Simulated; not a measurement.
# F_N (+1) in a 54-atom cell of AlN (F-43m)

Aim: the structure, spin and electronic states of F_N in AlN (F-43m) with charge +1. The model is a cell of 54 host atoms with 1 N taken out and 1 F put in.

Program: an electronic-structure code. Level of theory: plane-wave PAW DFT, r2SCAN and PBEsol; relaxation and single points of a defect supercell at fixed charge in a uniform background. Results are calculated unless marked as measured.

This is a report of a sequence of runs, with most program output left out.

**1. Set-up**

The cell holds 54 atoms: 27 Al, 26 N and 1 F. Its edges and angles: a = 9.270 Å, b = 9.270 Å, c = 9.270 Å, α = 60.0°, β = 60.0°, γ = 60.0°. It derives from AlN (space group F-43m). Nearest the centre at fractional (0.417, 0.417, 0.417): F28 at 0.00 Å, Al27 at 1.89 Å, Al29 at 1.89 Å, Al33 at 1.89 Å, Al45 at 1.89 Å, N16 at 3.09 Å, N24 at 3.09 Å, N12 at 3.09 Å. The cell carries charge +1.

Coordinates:

```xyz
54
Lattice="0.0000 6.5546 6.5546 6.5546 0.0000 6.5546 6.5546 6.5546 0.0000" Properties=species:S:1:pos:R:3 pbc="T T T"
Al    0.0000    0.0000    0.0000
N     1.0924    1.0924    1.0924
Al    2.1849    2.1849    0.0000
N     3.2773    3.2773    1.0924
Al    4.3698    4.3698    0.0000
N     5.4622    5.4622    1.0924
Al    2.1849    0.0000    2.1849
N     3.2773    1.0924    3.2773
Al    4.3698    2.1849    2.1849
N     5.4622    3.2773    3.2773
Al    6.5546    4.3698    2.1849
N     7.6471    5.4622    3.2773
Al    4.3698    0.0000    4.3698
N     5.4622    1.0924    5.4622
Al    6.5546    2.1849    4.3698
N     7.6471    3.2773    5.4622
Al    8.7395    4.3698    4.3698
N     9.8320    5.4622    5.4622
Al    0.0000    2.1849    2.1849
N     1.0924    3.2773    3.2773
Al    2.1849    4.3698    2.1849
N     3.2773    5.4622    3.2773
Al    4.3698    6.5546    2.1849
N     5.4622    7.6471    3.2773
Al    2.1849    2.1849    4.3698
N     3.2773    3.2773    5.4622
Al    4.3698    4.3698    4.3698
F     5.4622    5.4622    5.4622
Al    6.5546    6.5546    4.3698
N     7.6471    7.6471    5.4622
Al    4.3698    2.1849    6.5546
N     5.4622    3.2773    7.6471
Al    6.5546    4.3698    6.5546
N     7.6471    5.4622    7.6471
Al    8.7395    6.5546    6.5546
N     9.8320    7.6471    7.6471
Al    0.0000    4.3698    4.3698
N     1.0924    5.4622    5.4622
Al    2.1849    6.5546    4.3698
N     3.2773    7.6471    5.4622
Al    4.3698    8.7395    4.3698
N     5.4622    9.8320    5.4622
Al    2.1849    4.3698    6.5546
N     3.2773    5.4622    7.6471
Al    4.3698    6.5546    6.5546
N     5.4622    7.6471    7.6471
Al    6.5546    8.7395    6.5546
N     7.6471    9.8320    7.6471
Al    4.3698    4.3698    8.7395
N     5.4622    5.4622    9.8320
Al    6.5546    6.5546    8.7395
N     7.6471    7.6471    9.8320
Al    8.7395    8.7395    8.7395
N     9.8320    9.8320    9.8320
```

Screening for the image-charge correction: ε∞ = 4.64, ε0 = 8.52, computed on the host (DFPT, PBEsol, on the r2SCAN cell), and a cell off the functional's own equilibrium shifts the ionic part.

The cell's shortest repeat is 9.3 Å.

The total moment is held at 1 μB.

**2. Relaxation, r2SCAN**

Each atom starts 0.05 Å or so off its site in a random direction: a symmetric start keeps its symmetry, and would miss off-centre moves and Jahn–Teller distortions. Forces are taken at one point at (¼, ¼, ¼). The cell holds 1 electron fewer than the neutral one, with a uniform background that keeps it neutral on the whole. The electron count is odd, so at least one spin is unpaired; this run locks the moment at 1 μB.

The input, qp1_M1.relax/input.yaml:

```yaml
crystal:
  lattice:
    - [0.0, 6.55463774, 6.55463774]
    - [6.55463774, 0.0, 6.55463774]
    - [6.55463774, 6.55463774, 0.0]
  atoms:
    - { symbol: Al, position: [0.0, 0.0, 0.0] }
    - { symbol: "N", position: [0.08333333, 0.08333333, 0.08333333] }
    - { symbol: Al, position: [0.0, 0.0, 0.33333333] }
    - { symbol: "N", position: [0.08333333, 0.08333333, 0.41666667] }
    - { symbol: Al, position: [0.0, 0.0, 0.66666667] }
    - { symbol: "N", position: [0.08333333, 0.08333333, 0.75] }
    - { symbol: Al, position: [0.0, 0.33333333, 0.0] }
    - { symbol: "N", position: [0.08333333, 0.41666667, 0.08333333] }
    - { symbol: Al, position: [0.0, 0.33333333, 0.33333333] }
    - { symbol: "N", position: [0.08333333, 0.41666667, 0.41666667] }
    - { symbol: Al, position: [0.0, 0.33333333, 0.66666667] }
    - { symbol: "N", position: [0.08333333, 0.41666667, 0.75] }
    - { symbol: Al, position: [0.0, 0.66666667, 0.0] }
    - { symbol: "N", position: [0.08333333, 0.75, 0.08333333] }
    - { symbol: Al, position: [0.0, 0.66666667, 0.33333333] }
    - { symbol: "N", position: [0.08333333, 0.75, 0.41666667] }
    - { symbol: Al, position: [0.0, 0.66666667, 0.66666667] }
    - { symbol: "N", position: [0.08333333, 0.75, 0.75] }
    - { symbol: Al, position: [0.33333333, 0.0, 0.0] }
    - { symbol: "N", position: [0.41666667, 0.08333333, 0.08333333] }
    - { symbol: Al, position: [0.33333333, 0.0, 0.33333333] }
    - { symbol: "N", position: [0.41666667, 0.08333333, 0.41666667] }
    - { symbol: Al, position: [0.33333333, 0.0, 0.66666667] }
    - { symbol: "N", position: [0.41666667, 0.08333333, 0.75] }
    - { symbol: Al, position: [0.33333333, 0.33333333, 0.0] }
    - { symbol: "N", position: [0.41666667, 0.41666667, 0.08333333] }
    - { symbol: Al, position: [0.33333333, 0.33333333, 0.33333333] }
    - { symbol: F, position: [0.41666667, 0.41666667, 0.41666667] }
    - { symbol: Al, position: [0.33333333, 0.33333333, 0.66666667] }
    - { symbol: "N", position: [0.41666667, 0.41666667, 0.75] }
    - { symbol: Al, position: [0.33333333, 0.66666667, 0.0] }
    - { symbol: "N", position: [0.41666667, 0.75, 0.08333333] }
    - { symbol: Al, position: [0.33333333, 0.66666667, 0.33333333] }
    - { symbol: "N", position: [0.41666667, 0.75, 0.41666667] }
    - { symbol: Al, position: [0.33333333, 0.66666667, 0.66666667] }
    - { symbol: "N", position: [0.41666667, 0.75, 0.75] }
    - { symbol: Al, position: [0.66666667, 0.0, 0.0] }
    - { symbol: "N", position: [0.75, 0.08333333, 0.08333333] }
    - { symbol: Al, position: [0.66666667, 0.0, 0.33333333] }
    - { symbol: "N", position: [0.75, 0.08333333, 0.41666667] }
    - { symbol: Al, position: [0.66666667, 0.0, 0.66666667] }
    - { symbol: "N", position: [0.75, 0.08333333, 0.75] }
    - { symbol: Al, position: [0.66666667, 0.33333333, 0.0] }
    - { symbol: "N", position: [0.75, 0.41666667, 0.08333333] }
    - { symbol: Al, position: [0.66666667, 0.33333333, 0.33333333] }
    - { symbol: "N", position: [0.75, 0.41666667, 0.41666667] }
    - { symbol: Al, position: [0.66666667, 0.33333333, 0.66666667] }
    - { symbol: "N", position: [0.75, 0.41666667, 0.75] }
    - { symbol: Al, position: [0.66666667, 0.66666667, 0.0] }
    - { symbol: "N", position: [0.75, 0.75, 0.08333333] }
    - { symbol: Al, position: [0.66666667, 0.66666667, 0.33333333] }
    - { symbol: "N", position: [0.75, 0.75, 0.41666667] }
    - { symbol: Al, position: [0.66666667, 0.66666667, 0.66666667] }
    - { symbol: "N", position: [0.75, 0.75, 0.75] }
  host:
    repeats: [3, 3, 3]
    atoms:
      - { symbol: Al, position: [0.0, 0.0, 0.0] }
      - { symbol: "N", position: [0.25, 0.25, 0.25] }
total_charge: 1
basis:
  ecutwfc: 500
  xc_grid: 2
hamiltonian:
  xc: r2scan
kpoints:
  mp_grid: { grid: [1, 1, 1], shift: [0.25, 0.25, 0.25] }
magnetization:
  spin_polarized: true
  initial_magnetization: 1
  spin_locking: { lock_magnetization: hard }
scf:
  occupations: { method: fixed }
  max_iter: 80
output:
  forces: true
  charged_corrections:
    epsilon: 4.64
    static_epsilon: 8.52
    defect_position: [0.416667, 0.416667, 0.416667]
relax:
  f_tol: 0.02
  max_steps: 80
  random_displacement: { amplitude: 0.05, seed: 3290 }
checkpoint:
  write: "../qp1_M1.relax.run"
  compress: false
  write_wavefunctions: true
  write_every: 100000
```

The run is started by

```bash
$ dft run input.yaml --threads 4 --pin off --max-ram 7536MiB --backend cpu --events-out ev --progress --plain --runs-dir out
```

Elapsed: 2.7 min, on 4 threads of Arm Neoverse V1, shared host; peak memory 1.8 GiB.

Step by step:

| step | energy less that of the first step (eV) | largest force component (eV/Å) |
| --- | --- | --- |
| 1 | 0.0000 | 3.3794 |
| 2 | -2.0388 | 1.7578 |
| 3 | -2.8809 | 0.7682 |
| 4 | -3.0252 | 0.6387 |
| 5 | -3.0692 | 0.3241 |
| 6 | -3.0905 | 0.1655 |
| 7 | -3.0977 | 0.0646 |
| 8 | -3.0985 | 0.0505 |
| 9 | -3.0988 | 0.0095 |

The atoms that moved most (Å, from the sites as typed, ahead of the random displacement, the mean shift of all atoms taken out):

| atom | dx | dy | dz | length |
| --- | --- | --- | --- | --- |
| F28 | 0.027 | 0.026 | 0.541 | 0.543 |
| Al33 | 0.110 | -0.107 | 0.147 | 0.212 |
| Al45 | -0.107 | 0.109 | 0.146 | 0.211 |
| Al27 | -0.048 | -0.047 | -0.166 | 0.179 |
| Al29 | 0.037 | 0.038 | -0.165 | 0.174 |
| N30 | -0.034 | -0.034 | -0.032 | 0.058 |
| N26 | 0.030 | 0.030 | -0.032 | 0.053 |
| N24 | -0.021 | 0.030 | -0.034 | 0.050 |

The largest force component ends at 0.0095 eV/Å, within the tolerance of 0.02 eV/Å. The energy fell by 3.10 eV, counted from the randomly displaced start.

Neighbours of F28 at the end:

| atom | distance (Å) |
| --- | --- |
| Al33 | 1.836 |
| Al45 | 1.836 |
| Al29 | 2.381 |
| Al27 | 2.442 |
| N46 | 2.738 |
| N34 | 2.738 |
| N32 | 2.771 |
| N44 | 2.771 |

**3. Single point**

Defect states can disperse in a cell of this size, so the energy is taken again at a 2×2×2 shifted mesh, on the relaxed structure. This run also reports how far each state near the gap is spread, and the spin density at the nuclei.

The sampling is now a 2×2×2 shifted mesh.

The input, qp1_M1.point/input.yaml:

```yaml
crystal:
  checkpoint: "../qp1_M1.relax.run"
  host: checkpoint
total_charge: 1
basis:
  ecutwfc: 500
  xc_grid: 2
hamiltonian:
  xc: r2scan
kpoints:
  mp_grid: { grid: [2, 2, 2], shift: [0.5, 0.5, 0.5] }
magnetization:
  spin_polarized: true
  initial_magnetization: 1
  spin_locking: { lock_magnetization: hard }
scf:
  occupations: { method: fermi_dirac, width: 0.01 }
  max_iter: 80
output:
  forces: true
  eigenvalues: true
  charged_corrections:
    epsilon: 4.64
    static_epsilon: 8.52
    defect_position: [0.416667, 0.416667, 0.416667]
  eigenstates: { localisation: true }
  populations: true
  efg: {}
checkpoint:
  read: "../qp1_M1.relax.run"
  write: "../qp1_M1.point.run"
  compress: false
  write_wavefunctions: false
  write_every: 100000
```

Elapsed: 1.8 min, on 4 threads; peak memory 3 GiB; 7 min of CPU time.

Under r2SCAN at a 2×2×2 shifted mesh the largest force component on this structure is 0.10 eV/Å.

States next to the filling edge at the first k-point, on the run's own zero (eigenstates.tsv). The participation number counts the atoms that a state is spread over, of 54; bands count from 0.

| spin | band | energy (eV) | occupation | participation | largest share on | share |
| --- | --- | --- | --- | --- | --- | --- |
| down | 102 | 6.325 | 1.00 | 28.2 | N8 | 0.07 |
| down | 103 | 6.341 | 1.00 | 30.0 | N30 | 0.06 |
| down | 104 | 6.418 | 1.00 | 30.3 | N50 | 0.05 |
| down | 105 | 6.421 | 1.00 | 30.3 | N18 | 0.05 |
| down | 106 | 6.649 | 1.00 | 25.8 | N52 | 0.06 |
| down | 107 | 6.666 | 1.00 | 24.8 | N48 | 0.07 |
| down | 108 | 10.869 | 0.00 | 15.0 | F28 | 0.14 |
| down | 109 | 11.738 | 0.00 | 46.2 | Al33 | 0.04 |
| down | 110 | 11.841 | 0.00 | 47.2 | Al3 | 0.04 |
| down | 111 | 11.884 | 0.00 | 45.6 | Al29 | 0.05 |
| down | 112 | 12.253 | 0.00 | 42.0 | Al29 | 0.07 |
| up | 103 | 6.326 | 1.00 | 29.7 | N30 | 0.06 |
| up | 104 | 6.409 | 1.00 | 30.0 | N50 | 0.05 |
| up | 105 | 6.411 | 1.00 | 29.5 | N48 | 0.05 |
| up | 106 | 6.641 | 1.00 | 25.6 | N52 | 0.06 |
| up | 107 | 6.658 | 1.00 | 24.6 | N48 | 0.07 |
| up | 108 | 9.557 | 1.00 | 8.9 | Al27 | 0.20 |
| up | 109 | 11.655 | 0.00 | 46.8 | Al33 | 0.04 |
| up | 110 | 11.783 | 0.00 | 46.1 | Al29 | 0.04 |
| up | 111 | 11.821 | 0.00 | 47.5 | Al3 | 0.04 |
| up | 112 | 12.080 | 0.00 | 43.8 | Al29 | 0.06 |
| up | 113 | 12.393 | 0.00 | 44.0 | Al29 | 0.06 |

Under r2SCAN at the first k-point of a 2×2×2 shifted mesh, the highest filled state is spin up, spread over 9 of 54 atoms, and the lowest empty one, 1.31 eV above it, is spin down, spread over 15 of 54 atoms.

Valence electrons by atom (Löwdin), nearest atoms first, with the excess over far atoms of the same element, which can also hold differences between inequivalent host sites (the log counts sites from 0):

| atom | distance from the centre (Å) | electrons | excess |
| --- | --- | --- | --- |
| F28 | 0.55 | 7.429 | - |
| Al29 | 2.03 | 1.990 | 0.126 |
| Al27 | 2.04 | 2.003 | 0.140 |
| Al45 | 2.11 | 1.795 | -0.068 |
| Al33 | 2.11 | 1.795 | -0.068 |
| N26 | 3.04 | 6.037 | -0.016 |
| N30 | 3.04 | 6.037 | -0.016 |
| N40 | 3.07 | 6.047 | -0.005 |

The largest moments in the atoms' spheres: F28 0.06, N22 0.04, N10 0.04, N24 0.03, N12 0.03, Al27 0.03 μB.

Isotropic hyperfine couplings from the contact spin densities (Fermi contact term with core polarisation, no dipolar part), the largest:

| atom | isotope | distance from the centre (Å) | contact spin density (e/Å³) | A (MHz) |
| --- | --- | --- | --- | --- |
| F28 | 19F | 0.55 | 2.95 | 1838.6 |
| Al27 | 27Al | 2.04 | 1.43 | 247.8 |
| Al29 | 27Al | 2.03 | 1.34 | 231.2 |
| N22 | 14N | 3.13 | 0.390 | 18.7 |
| N10 | 14N | 3.13 | 0.389 | 18.6 |
| N24 | 14N | 3.13 | 0.368 | 17.6 |
| N12 | 14N | 3.13 | 0.367 | 17.6 |
| Al21 | 27Al | 4.76 | 0.0924 | 16.0 |
| Al9 | 27Al | 4.76 | 0.0924 | 16.0 |
| Al19 | 27Al | 4.76 | 0.0892 | 15.4 |

**4. Single point on the relaxed structure, PBEsol**

PBEsol on the same structure is run to see how far the result rests on the functional, though not on the errors that semilocal functionals share. This run also reports how far each state near the gap is spread, and the spin density at the nuclei.

qp1_M1.pbesol/input.yaml, as its differences from qp1_M1.point/input.yaml of step 3:

```diff
@@ -5,6 +5,6 @@
 basis:
-  ecutwfc: 500
+  ecutwfc: 420
   xc_grid: 2
 hamiltonian:
-  xc: r2scan
+  xc: pbesol
 kpoints:
@@ -29,4 +29,3 @@
 checkpoint:
-  read: "../qp1_M1.relax.run"
-  write: "../qp1_M1.point.run"
+  write: "../qp1_M1.pbesol.run"
   compress: false
```

The job ended after 77 s (4 threads; peak memory 2.2 GiB; 4.8 min of CPU time).

Under PBEsol at a 2×2×2 shifted mesh the largest force component on this structure is 0.44 eV/Å, so it isn't at rest in these settings.

Under PBEsol at the first k-point of a 2×2×2 shifted mesh, the highest filled state is spin up, spread over 10 of 54 atoms, and the lowest empty one, 0.71 eV above it, is spin down, spread over 14 of 54 atoms.

The largest moments in the atoms' spheres: F28 0.05, Al27 0.03, N22 0.03, N10 0.03, Al29 0.03, N24 0.03 μB.

Contact couplings A = (2/3) μ0 ge μB gN μN ρs / (2S h), for each element's most abundant magnetic isotope:

| atom | isotope | distance from the centre (Å) | contact spin density (e/Å³) | A (MHz) |
| --- | --- | --- | --- | --- |
| F28 | 19F | 0.55 | 2.88 | 1794.0 |
| Al27 | 27Al | 2.04 | 1.16 | 199.9 |
| Al29 | 27Al | 2.03 | 1.10 | 190.6 |
| Al9 | 27Al | 4.76 | 0.0853 | 14.7 |
| Al21 | 27Al | 4.76 | 0.0853 | 14.7 |

From the caveats of place-levels on the r2SCAN run of this state at a 2×2×2 shifted mesh, each cut to its opening words:

- charge +1 (1 μB): it parts from the run at its places by a charge that spreads by about 1.6 Å along one vector (1.3 Å or more is wide), by its potential at epsilon 4.64, taken [...]
- charge +1 (1 μB): its alignment with the host at atomic sites is doubtful: the mean over the far sites moves by -0.1060 eV from their farther parts to their nearer, more than [...]
- charge +1 (1 μB): flagged: stability check not made

**5. Results**

- charge: +1
- total moment: 1.00 μB, locked in the input
- energy gained in the first finished relaxation of this state as set up: 3.10 eV, from the randomly displaced start
- largest displacement from the ideal sites (r2SCAN): 0.54 Å
- neighbours of F28 (r2SCAN): Al 1.84, Al 1.84, Al 2.38, Al 2.44, N 2.74, N 2.74, N 2.77, N 2.77 Å
- move of F28 off its site: 0.54 Å
- highest filled state at the first k-point (r2SCAN, 2×2×2 shifted mesh): spin up, spread over 9 of 54 atoms
- lowest empty state at the first k-point (r2SCAN, 2×2×2 shifted mesh): 1.31 eV above it, spin down, spread over 15 of 54 atoms
- largest contact hyperfine coupling (r2SCAN, 2×2×2 shifted mesh): 1839 MHz (19F, F28)
- highest filled state at the first k-point (PBEsol, 2×2×2 shifted mesh): spin up, spread over 10 of 54 atoms
- lowest empty state at the first k-point (PBEsol, 2×2×2 shifted mesh): 0.71 eV above it, spin down, spread over 14 of 54 atoms

What this shows: At charge +1 the cell relaxes by 3.10 eV from its start (a figure that depends in part on that start) in its first finished relaxation; after the last one (r2SCAN) atoms stand up to 0.54 Å from the ideal sites; at the first k-point (r2SCAN, 2×2×2 shifted mesh) the highest filled state is spread over 9 of 54 atoms and the lowest empty one lies 1.31 eV above it. place-levels (r2SCAN) holds charge +1 at 1 μB, and puts (+2/+1) at 3.21 eV and (+1/0) at 3.24 eV above the valence top, with a gap of 3.93 eV. The energy fell by 3.099 eV from the randomly displaced start; against the sites as typed, F28 ends farthest off, by 0.54 Å, once the mean shift is taken out. Against a neutral run at the same places, place-levels reads the difference in charge as wide (1.63 Å where it is widest against the cell, wide from 1.31 Å); the carrier so read can be that of either run. Keep in mind (r2SCAN results): r2SCAN makes the gap too small and tends to spread out bound carriers.

[Logs are printed without paths, hosts, clocks, repeated set-up lines and the standing remarks that a program may print on its own settings, such as how far it seeks lower states.]

[Hosts, paths, dates, database ids (printed as entryN), source tags and the programs' standing remarks are cut or masked in the printed files.]

[A defect's name tells the site on which it was built; relaxed atoms can leave that site.]

[For some hosts the program warned that the k-mesh of the response run may be too coarse for force constants and the static dielectric constant; such warnings are not shown here.]
